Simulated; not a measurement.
# Calculated records

```
Li2SiF6 (P321): relaxation for a chemical potential
1.0
     8.21623    0.00000    0.00000
    -4.10812    7.11547    0.00000
     0.00000    0.00000    4.55784
Li Si F
6 3 18
Direct
  0.29626 0.00000 0.50000
  0.70374 0.70374 0.50000
  0.00000 0.29626 0.50000
  0.63104 0.00000 0.00000
  0.36896 0.36896 0.00000
  0.00000 0.63104 0.00000
  0.00000 0.00000 0.00000
  0.66667 0.33333 0.51335
  0.33333 0.66667 0.48665
  0.90609 0.80334 0.78826
  0.89725 0.09391 0.78826
  0.19666 0.10275 0.78826
  0.09391 0.89725 0.21174
  0.80334 0.90609 0.21174
  0.10275 0.19666 0.21174
  0.58267 0.44520 0.72664
  0.86253 0.41733 0.72664
  0.55480 0.13747 0.72664
  0.41733 0.86253 0.27336
  0.44520 0.58267 0.27336
  0.13747 0.55480 0.27336
  0.22650 0.75649 0.69939
  0.52999 0.77350 0.69939
  0.24351 0.47001 0.69939
  0.77350 0.52999 0.30061
  0.75649 0.22650 0.30061
  0.47001 0.24351 0.30061
# method: plane-wave PAW DFT, PBEsol; relaxation of a reference phase for chemical potentials; PAW set soft_1
# program: unnamed code
# settings: cutoff 420 eV, 4×4×6 k-mesh, smearing width 0.01 eV, PAW set soft 1
# cost: 1 run, 96 s in all on 4 threads of Arm Neoverse V1, shared host (the runs of this entry)
# formation energy from Li (bcc), Si (diamond) and F (F2 molecule): -3.165 eV/atom
# volume per atom, start and end: 9.48 and 9.87 Å³
# cell vectors at the end, lengths: 8.216, 8.216, 4.558 Å
```

[Logs are printed without paths, hosts, clocks, repeated set-up lines and the standing remarks that a program may print on its own settings, such as how far it seeks lower states.]

[Hosts, paths, dates, database ids (printed as entryN), source tags and the programs' standing remarks are cut or masked in the printed files.]
